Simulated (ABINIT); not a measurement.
Two runs on H6PbCNCl3 (Pm).

```xyz
12
Lattice="5.7528 0.0000 0.0000 0.0000 5.7647 0.0000 -0.0026 0.0000 5.8552" Properties=species:S:1:pos:R:3 pbc="T T T"
H     5.0574    2.8823    4.6281
H     4.6784    1.9835    0.2775
H     4.6784    3.7812    0.2775
H     1.3187    2.0425    5.7295
H     1.3187    3.7222    5.7295
H     0.9829    2.8823    1.2671
Pb    2.7255    0.0000    2.8332
C     5.1420    2.8823    5.7196
N     0.8337    2.8823    0.2385
Cl    2.4590    0.0000    5.7121
Cl    2.4677    2.8823    3.0449
Cl    5.5896    0.0000    2.5743
```

The cell and positions are those that the Materials Project relaxed with its own functionals (PBE, PBE+U or r2SCAN), kept fixed. Spin-orbit coupling is left out unless a run names it.

The first (ABINIT, G0W0 on PBEsol, norm-conserving files, 2×2×2 mesh, 167 bands, screening to 103.4 eV, Godby-Needs plasmon pole) moved the gap on the mesh from 2.46 eV to 4.08 eV.

**Question.** What gap does the second give (ABINIT, evGW0 on PBEsol, norm-conserving files, 2×2×2 mesh, 167 bands, screening to 103.4 eV, Godby-Needs plasmon pole, carried to self-consistency)?

4.30 eV, that is +0.22 eV from the first. Updating the levels in G widens the gap a little.

The 2×2×2 mesh is coarse for this cell, which bears on the long-range parts of exchange and screening.

Where an edge is built on 6p states of lead, bismuth or thallium, scalar-relativistic gaps usually stand too wide, by a few tenths to over one eV.

Measured cost of this study's runs, whether or not they are used above (ABINIT, PBEsol, H6PbCNCl3, 12 atoms, cutoff 37 Ha), all on 8 MPI ranks of AMD EPYC 7B13 (Zen 3), shared host:

| run | k-mesh | bands | screening cutoff | frequencies | runs | wall time |
| --- | --- | --- | --- | --- | --- | --- |
| SCF | 4×4×4 | – | – | – | 1 | 2.2 min |
| states at fixed density | 2×2×2 | 183 | – | – | 1 | 3.2 min |
| screening | 2×2×2 | 167 | 3.8 Ha | plasmon pole | 1 | 92 s |
| G0W0 self-energy | 2×2×2 | 167 | 3.8 Ha | plasmon pole | 1 | 21 s |
| evGW0 self-energy, one cycle | 2×2×2 | 167 | 3.8 Ha | plasmon pole | 4 | 5.4 min each |

Each time is that of one step. Some steps read the files of earlier runs, which need not all be listed here.

[Paths, hosts, dates, memory and timing lines, banners, echoed tables and standing remarks are left out of the program output.]

[Logs are printed without paths, hosts, clocks, repeated set-up lines and the standing remarks that a program may print on its own settings, such as how far it seeks lower states.]

[Runs of the session that timed out or met a known fault of the program may be left out.]

[Hosts, paths, dates, database ids (printed as entryN), source tags and the programs' standing remarks are cut or masked in the printed files.]

[G0W0 gaps are taken among the corrected bands and points alone; a level outside them can change the order at an edge.]

[Where the unnamed code stands beside ABINIT at settings called matched, ABINIT's density can come from a denser mesh and the files from another edition; pairs whose starting gaps differed by over 0.03 eV were left out, so agreement reads better than it is.]
